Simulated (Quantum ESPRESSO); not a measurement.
**Bands by layer and vacuum level of monolayer H-MoS2**

Aim: the bands that angle-resolved photoemission would see on monolayer H-MoS2, and the vacuum level.

What experiments report for this system:
- Band energy, valence band maximum at K above that at Gamma: 0.16 eV (scanning tunnelling spectroscopy; monolayer grown on HOPG; 77 K; Difference of STS thresholds assigned to K and Gamma; monolayer on graphite). “Determination of band alignment in the single-layer MoS2/WSe2 heterojunction”, 2015, pmc:4518320.
- Spin–orbit splitting, valence band splitting at K: 144 meV (ARPES, EDC fit, hv=31 eV; MBE-grown epitaxial monolayer islands on graphene/Ir(111); 20 K; From a fit to the energy distribution curve at K; supported on graphene/Ir(111)). “Narrow photoluminescence peak of epitaxial MoS2 on graphene/Ir(111)”, 2018, arxiv:1809.01886.
- Spin–orbit splitting, valence band splitting at K: 149 meV (nano-ARPES; CVD-grown monolayer transferred onto Au film, annealed in UHV; monolayer transferred onto Au film, substrate interaction renormalizes the bands; not freestanding). “Spectral functions of CVD grown MoS2 monolayers after chemical transfer onto Au surface”, 2020, arxiv:2008.02548.

Calculated with Quantum ESPRESSO 7.5; DFT, PBE, plane waves, ultrasoft GBRV pseudopotentials, scalar-relativistic, in the first sound run; inputs show where later runs differ.

Report form: the programs' logs are mostly left out.

The database entry behind the starting cell differs from later determinations by our own check (about 0.3 % long), so it need not match the best structure at ambient conditions.

## 1. The starting structure

The structure is hexagonal, space group P6_3/mmc (No. 194). Conventional cell: a = 3.169 Å, b = 3.169 Å, c = 12.324 Å, α = 90.00°, β = 90.00°, γ = 120.00°. Mo has 6 S at 2.41 Å nearest. Nearest to S lie 3 Mo at 2.41 Å. Farther neighbours and most contacts between anions are not listed.

Structure file:

```cif
data_structure
_symmetry_space_group_name_H-M 'P 1'
_symmetry_Int_Tables_number 1
_cell_length_a 3.1690
_cell_length_b 3.1690
_cell_length_c 12.3240
_cell_angle_alpha 90.000
_cell_angle_beta 90.000
_cell_angle_gamma 120.000
_cell_volume 107.18
loop_
_atom_site_label
_atom_site_type_symbol
_atom_site_fract_x
_atom_site_fract_y
_atom_site_fract_z
_atom_site_occupancy
Mo1 Mo 0.66667 0.33333 0.75000 1
Mo2 Mo 0.33333 0.66667 0.25000 1
S3 S 0.66667 0.33333 0.37700 1
S4 S 0.33333 0.66667 0.87700 1
S5 S 0.66667 0.33333 0.12300 1
S6 S 0.33333 0.66667 0.62300 1
```

## 2. The crystal that the slab is cut from: self-consistent run

The crystal itself, as given and without relaxation, is the reference for what the surface changes.

File scf.in:

```
&control
  calculation = 'scf'
  prefix = 'pes'
  outdir = './tmp'
  pseudo_dir = './pp'
  tprnfor = .true.
  tstress = .true.
/
&system
  ibrav = 0
  nat = 6
  ntyp = 2
  ecutwfc = 40.0
  ecutrho = 200.0
  occupations = 'smearing'
  nbnd = 38
  smearing = 'fd'
  degauss = 0.00147
/
&electrons
  conv_thr = 6e-09
  mixing_beta = 0.5
  electron_maxstep = 120
/
ATOMIC_SPECIES
Mo 95.9500 mo_pbe_v1.uspp.F.UPF
S 32.0600 s_pbe_v1.4.uspp.F.UPF
CELL_PARAMETERS angstrom
 3.169000000 0.000000000 0.000000000
 -1.584500000 2.744434505 0.000000000
 0.000000000 0.000000000 12.324000000
ATOMIC_POSITIONS crystal
Mo 0.666666667 0.333333333 0.750000000
Mo 0.333333333 0.666666667 0.250000000
S 0.666666667 0.333333333 0.377000000
S 0.333333333 0.666666667 0.877000000
S 0.666666667 0.333333333 0.123000000
S 0.333333333 0.666666667 0.623000000
K_POINTS automatic
12 12 4 0 0 0
```

Run with:

```console
$ OMP_NUM_THREADS=1 mpirun -n 8 pw.x -nk 8 -in scf.in > scf.out
```

Wall time 22 s (8 MPI ranks of Arm Neoverse V1, shared host); 2.9 min of CPU time.

Numbers from this step:

```yaml
free_energy: -5108.3543 eV
fermi_energy: 11.42 eV
pressure: 1.713 GPa
gap_on_the_k_mesh: 0.8877 eV
```

At this level the gap is 0.89 eV on the k-mesh of the self-consistent run, which can miss the band edges.

## 3. The crystal that the slab is cut from: levels for the DOS

The levels for the density of states are solved on the fixed potential, without another SCF cycle.

nscf.in, as its differences from scf.in of step 2:

```diff
@@ -1,3 +1,3 @@
 &control
-  calculation = 'scf'
+  calculation = 'nscf'
   prefix = 'pes'
@@ -5,4 +5,3 @@
   pseudo_dir = './pp'
-  tprnfor = .true.
-  tstress = .true.
+  verbosity = 'high'
 /
@@ -23,2 +22,3 @@
   electron_maxstep = 120
+  diago_full_acc = .true.
 /
```

Run with:

```console
$ OMP_NUM_THREADS=1 mpirun -n 8 pw.x -nk 8 -in nscf.in > nscf.out
```

Wall time 23 s (8 MPI ranks).

## 4. Projected DOS and spectra

projwfc.x splits the states by atom and shell, which the spectra need, since each shell has its own cross section.

File projwfc.in:

```
&projwfc
  prefix = 'pes'
  outdir = './tmp'
  filpdos = 'pes'
  ngauss = 0
  degauss = 0.00735
  DeltaE = 0.05
  Emin = -18.58
  Emax = 23.42
/
```

Run with:

```console
$ OMP_NUM_THREADS=1 mpirun -n 8 projwfc.x -nk 8 -in projwfc.in > projwfc.out
```

It took 1.7 s on 8 MPI ranks; 13 s of CPU time.

Numbers from this step:

| Property | Result |
| --- | --- |
| zero of energy | valence-band maximum |
| gap from the DOS mesh | 0.888 eV |
| share of occupied states in no projected shell | 0.0074 of the occupied states in the window |

The DOS has structure finer than the step of the table below, so its rows give means over 1 eV, whole bins alone (the curve runs from -16.6 to 6.66 eV). Peaks (eV: height): total -12.7: 10.1, -3.7: 8.79, 1.7: 9.31, 2.1: 11.1; S 3p -5.6: 4.34, -4.4: 4.00, -3.7: 5.14, -2.4: 5.38; Mo 4d -3.7: 3.04, -1.4: 4.48, 1.7: 6.25, 2.1: 6.45; S 3s -12.7: 7.82; Mo 5p -12.9: 1.43, -3.7: 0.347, -2.4: 0.291, 6.1: 0.303.

Table of DOS by E, zero at the valence-band maximum; means over each step; values in states/eV/cell:

| E (eV) | total | S 3p | Mo 4d | S 3s | Mo 5p | Mo 5s |
| --- | --- | --- | --- | --- | --- | --- |
| -16 | 0 | 0 | 0 | 0 | 0 | 0 |
| -15 | 0.333 | 0.00552 | 0.00187 | 0.180 | 0.0396 | 0.105 |
| -14 | 1.45 | 0.0293 | 0.0330 | 0.811 | 0.373 | 0.203 |
| -13 | 6.13 | 0.0779 | 0.608 | 4.37 | 0.964 | 0.104 |
| -12 | 0.0875 | 6.6e-4 | 0.0139 | 0.0702 | 0.00258 | 6.4e-5 |
| -11 | 0 | 0 | 0 | 0 | 0 | 0 |
| -10 | 0 | 0 | 0 | 0 | 0 | 0 |
| -9 | 0 | 0 | 0 | 0 | 0 | 0 |
| -8 | 0 | 0 | 0 | 0 | 0 | 0 |
| -7 | 0.229 | 0.147 | 0.0467 | 0.00644 | 0.0100 | 0.0170 |
| -6 | 4.87 | 2.99 | 1.37 | 0.0811 | 0.198 | 0.190 |
| -5 | 3.66 | 2.23 | 0.955 | 0.189 | 0.167 | 0.0910 |
| -4 | 5.99 | 3.44 | 1.90 | 0.241 | 0.250 | 0.110 |
| -3 | 4.61 | 2.67 | 1.61 | 0.0989 | 0.160 | 0.0231 |
| -2 | 5.04 | 3.45 | 1.22 | 0.113 | 0.186 | 0.0161 |
| -1 | 3.47 | 1.14 | 2.10 | 0.0522 | 0.109 | 0.0186 |
| 0 | 0.132 | 0.0488 | 0.0744 | 0.00589 | 0.00102 | 0.00101 |
| 1 | 1.92 | 0.529 | 1.27 | 0.0333 | 0.0150 | 0.0212 |
| 2 | 7.83 | 2.54 | 4.78 | 0.137 | 0.0800 | 0.0536 |
| 3 | 3.97 | 1.62 | 2.00 | 0.120 | 0.0421 | 0.00400 |
| 4 | 2.26 | 0.941 | 1.10 | 0.119 | 0.0164 | 0.00264 |
| 5 | 0.0669 | 0.00566 | 0.00459 | 0.00278 | 0.00206 | 0.0280 |
| 6 | 1.38 | 0.132 | 0.0621 | 0.0668 | 0.151 | 0.428 |

The spectra weight each projected shell by its atomic cross section (Dirac–Hartree–Slater) and angular factor, for linear light with the analyser at 0° from the polarisation. Broadening, on top of any smearing of the DOS itself: a Gaussian of 0.45 eV and a Lorentzian of 0.05 eV plus 0 times the binding energy (full widths). Curves are cut 10 eV under the photon energy, above any shell that the free atom's threshold puts out of reach, or at the lower edge of the window: 11.2 eV at 21.2 eV, 16.7 eV at 100 eV, 16.7 eV at 1486.7 eV and 16.7 eV at 5414.7 eV. Dipole terms alone, which is rough above 3 keV; no background, satellites or final-state effects.

How the area divides among the shells (%):

| shell | 21.2 eV | 100 eV | 1486.7 eV | 5414.7 eV |
| --- | --- | --- | --- | --- |
| Mo 5s | 0.0 | 0.5 | 1.2 | 4.0 |
| Mo 5p | 0.2 | 0.1 | 1.1 | 1.8 |
| Mo 4d | 55.3 | 0.6 | 39.7 | 17.2 |
| S 3s | 0.0 | 29.5 | 39.3 | 69.4 |
| S 3p | 44.4 | 69.3 | 18.7 | 7.6 |

## 5. Relaxation

System of this step: MoS2. The cell holds 3 atoms: 2 S and 1 Mo. Cell: a = 3.169 Å, b = 3.169 Å, c = 18.130 Å, α = 90.0°, β = 90.0°, γ = 120.0°. It derives from MoS2. How the cell was made: sheets cut from a layered crystal; 1 sheet. Regions: L1, 1 atom (1 S); L2, 1 atom (1 Mo); L3, 1 atom (1 S). Vacuum lies along c.

The cut or typed positions aren't at rest, and spectra shift with geometry, so the relaxation comes first. A dispersion term is on.

File relax.in:

```
&control
  calculation = 'relax'
  prefix = 'pes'
  outdir = './tmp'
  pseudo_dir = './pp'
  tprnfor = .true.
  nstep = 45
  forc_conv_thr = 0.00117
/
&system
  ibrav = 0
  nat = 3
  ntyp = 2
  ecutwfc = 40.0
  ecutrho = 200.0
  occupations = 'smearing'
  nbnd = 21
  smearing = 'fd'
  degauss = 0.00147
  vdw_corr = 'dft-d3'
  dftd3_version = 4
/
&electrons
  conv_thr = 3e-09
  mixing_beta = 0.3
  electron_maxstep = 120
  mixing_mode = 'local-TF'
/
&ions
/
ATOMIC_SPECIES
S 32.0600 s_pbe_v1.4.uspp.F.UPF
Mo 95.9500 mo_pbe_v1.uspp.F.UPF
CELL_PARAMETERS angstrom
 3.169000000 0.000000000 0.000000000
 -1.584500000 2.744434505 0.000000000
 0.000000000 0.000000000 18.130296000
ATOMIC_POSITIONS crystal
S 0.666666667 0.333333333 0.586327769
Mo 0.333333333 0.666666667 0.500000000
S 0.666666667 0.333333333 0.413672231
K_POINTS automatic
12 12 1 0 0 0
```

Run with:

```console
$ OMP_NUM_THREADS=1 mpirun -n 8 pw.x -nk 8 -in relax.in > relax.out
```

The job ended after 25 s (8 MPI ranks; 3.3 min of CPU time).

Hardly anything moved in the relaxation; the energy changed by under 0.2 meV an atom.

Numbers from this step:

```
free energy       : -2555.1554 eV
Fermi energy      : 0.1180 eV
gap on the k-mesh : 1.722 eV
```

## 6. Self-consistent run

The self-consistent run comes first.

File scf.in:

```
&control
  calculation = 'scf'
  prefix = 'pes'
  outdir = './tmp'
  pseudo_dir = './pp'
  tprnfor = .true.
/
&system
  ibrav = 0
  nat = 3
  ntyp = 2
  ecutwfc = 40.0
  ecutrho = 200.0
  occupations = 'smearing'
  nbnd = 21
  smearing = 'fd'
  degauss = 0.00147
/
&electrons
  conv_thr = 3e-09
  mixing_beta = 0.3
  electron_maxstep = 120
  mixing_mode = 'local-TF'
/
ATOMIC_SPECIES
S 32.0600 s_pbe_v1.4.uspp.F.UPF
Mo 95.9500 mo_pbe_v1.uspp.F.UPF
CELL_PARAMETERS angstrom
 3.168999940 0.000000000 0.000000000
 -1.584499970 2.744433170 0.000000000
 0.000000000 0.000000000 18.130295470
ATOMIC_POSITIONS crystal
S 0.666666670 0.333333330 0.586144250
Mo 0.333333330 0.666666670 0.500000000
S 0.666666670 0.333333330 0.413855750
K_POINTS automatic
12 12 1 0 0 0
```

Run with:

```console
$ OMP_NUM_THREADS=1 mpirun -n 8 pw.x -nk 8 -in scf.in > scf.out
```

Run time: 14 s. Hardware: 8 MPI ranks.

Numbers from this step:

```
free energy : -2554.2185 eV
```

## 7. Planar potential and vacuum level

pp.x writes the bare plus Hartree potential and average.x takes its planar mean, whose flat part in the vacuum is the vacuum level.

File pp.in:

```
&inputpp
  prefix = 'pes'
  outdir = './tmp'
  filplot = 'v.dat'
  plot_num = 11
/
```

File average.in:

```
1
v.dat
1.0
400
3
3.779
```

Run with:

```console
$ OMP_NUM_THREADS=1 pp.x -in pp.in > pp.out
$ OMP_NUM_THREADS=1 average.x < average.in > average.out
```

Run time: 1.9 s. Hardware: 1 MPI rank.

Numbers from this step:

| Property | Result |
| --- | --- |
| ionisation potential, upper face | 5.947 eV |
| upper vacuum level less the lowest empty level (Kohn–Sham affinity) | 4.225 eV |
| ionisation potential, lower face | 5.947 eV |

From the valence-band maximum. Table of planar mean, electrostatic potential by z:

z (Å), planar mean, electrostatic potential (eV) and a bar from the least value:
```
      0.0        5.9 ##############################
      0.5        5.9 ##############################
      1.0        5.9 ##############################
      1.5        5.9 ##############################
      2.0        5.9 ##############################
      2.5        5.9 ##############################
      3.0        5.9 ##############################
      3.5        5.9 ##############################
      4.0        5.9 ##############################
      4.5        5.9 ##############################
      5.0        5.9 ##############################
      5.5        5.9 ##############################
      6.0        5.5 ##############################
      6.5        3.8 ############################
      7.0       -4.1 #####################
      7.5      -13.3 ############
      8.0       -7.4 ##################
      8.5      -11.3 ##############
      9.0      -26.9 
      9.5      -16.0 ##########
     10.0       -5.9 ###################
     10.5      -13.0 #############
     11.0       -7.5 ##################
     11.5        2.7 ###########################
     12.0        5.3 #############################
     12.5        5.8 ##############################
     13.0        5.9 ##############################
     13.5        5.9 ##############################
     14.0        5.9 ##############################
     14.5        5.9 ##############################
     15.0        5.9 ##############################
     15.5        5.9 ##############################
     16.0        5.9 ##############################
     16.5        5.9 ##############################
     17.0        5.9 ##############################
     17.5        5.9 ##############################
     18.0        5.9 ##############################
```

(Continued in part 2 of 3.)

[Logs are printed without paths, hosts, clocks, repeated set-up lines and the standing remarks that a program may print on its own settings, such as how far it seeks lower states.]

[Hosts, paths, dates, database ids (printed as entryN), source tags and the programs' standing remarks are cut or masked in the printed files.]

[Maps of the electrostatic potential energy from the unnamed code leave out the sawtooth potential of an applied field or a dipole correction, so their vacuum need not be flat; work functions include it.]
